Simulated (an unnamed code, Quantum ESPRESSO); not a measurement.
## Si: vibrational entropy S against temperature, fitted and tested on a withheld row

This is not the structure that Si takes at ambient pressure and room temperature (diamond type); it is a model or a phase of other conditions.

System: Si, 8 Si in the cell, space group P6_3/mmc. Cell as run: a = 3.805, b = 3.805, c = 12.501 Å, angles 90.0, 90.0, 120.0°, 8 atoms.

Method: DFT LDA, scalar-relativistic, plane waves, PseudoDojo norm-conserving pseudopotentials (Quantum ESPRESSO 7.5). Settings shared by all rows: cutoff 32 Ry, 9×9×4 k-mesh, fixed occupations, 3×3×1 q-mesh, acoustic sum rule “crystal”, DOS mesh 14×14×4. QE PseudoDojo and the unnamed code, PAW differ by 1.7 cm⁻¹ in the root mean square and by 2.4 cm⁻¹ at most, 0.5 % of the highest mode compared (acoustic modes at Γ left out; ph.x's values are those before the sum rule). These are harmonic frequencies at zero temperature: anharmonic shifts and linewidths and thermal expansion are left out. The unnamed code's log warns that force constants on this k mesh are to be taken as unconverged, an error that the frequencies of both programs share. The cutoff lies under the value recommended for these files.

Harmonic thermodynamic functions per atom, summed over the density of states scaled to three modes an atom; melting is ignored.

The table, with one value held back:

```
temperature (K)  vibrational entropy S (J/mol-atom/K)
              0                                  0.00
             50                                  0.92
            100                                  4.35
            200                                 12.40
            300                                 19.68
            400                                 25.70
            500                                 30.70
            600                                 34.92
            700                                     ?
            800                                 41.77
            900                                 44.62
           1000                                 47.19
```

Q: Fit the rows given and predict the vibrational entropy S at temperature = 700 K.

**Law.** At high temperature the harmonic entropy is S = 3R [ln(T/θ₀) + 1] + b/T², with kθ₀ the geometric mean of ħω, so S − 3R ln T is a straight line in 1/T² (3R = 24.943 J/(mol K), T in K). Only rows from 300 K up are used. In symbols, S − 3R ln T = c0 + c1 (10⁴/T²), with vibrational entropy S in J/mol-atom/K.

**Fit.** Least squares on 7 rows: the means are 0.0399084 for 10⁴/T² and -124.347 for S − 3R ln T; the sums about the means are Sxx = 0.00797109 and Sxy = 0.199567. So c1 = Sxy/Sxx = 25.0364 and c0 = -124.347 − c1 × 0.0399084 = -125.346.

```
temperature (K)    10⁴/T²  S − 3R ln T  computed     fit  computed − fit
            300   0.11111    -122.5917     19.68  19.708          -0.028
            400    0.0625    -123.7475     25.70  25.666           0.034
            500      0.04    -124.3135     30.70  30.669           0.031
            600  0.027778    -124.6412     34.92  34.911           0.009
            800  0.015625    -124.9669     41.77  41.782          -0.012
            900  0.012346    -125.0549     44.62  44.638          -0.018
           1000      0.01    -125.1129     47.19  47.207          -0.017
```

The intercept is 3R (1 − ln θ₀), so θ₀ = exp(1 − c0/3R) = 414 K, or 288 cm⁻¹.

**Prediction.** At temperature = 700 K, 10⁴/T² = 0.020408, the fit gives S − 3R ln T = -124.8351, so the law predicts 38.571 J/mol-atom/K. The computed value is 38.57 J/mol-atom/K, within one unit of its last digit of the prediction. The row lies between fitted rows, so this is an interpolation.

Measured cost of this study's runs, whether or not they are used above (LDA, Si, 8 atoms, k-mesh 9×9×4, cutoff 32 Ry), on shared hosts:

| program | run | q-mesh | hardware | wall time |
| --- | --- | --- | --- | --- |
| Quantum ESPRESSO's pw.x | SCF | – | 4 MPI ranks of Arm Neoverse V2 | 13 s |
| Quantum ESPRESSO's ph.x | phonons by linear response | 3×3×1 | 4 MPI ranks of Arm Neoverse V2 | 67 min |
| Quantum ESPRESSO's matdyn.x | phonon density of states | 3×3×1 | 1 thread of Arm Neoverse V2 | 13 s |

Each time is that of one step. Some steps read the files of earlier runs, which need not all be listed here.

[Host names and launcher messages were left out of these logs when they were recorded.]

[Logs are printed without paths, hosts, clocks, repeated set-up lines and the standing remarks that a program may print on its own settings, such as how far it seeks lower states.]

[Hosts, paths, dates, database ids (printed as entryN), source tags and the programs' standing remarks are cut or masked in the printed files.]
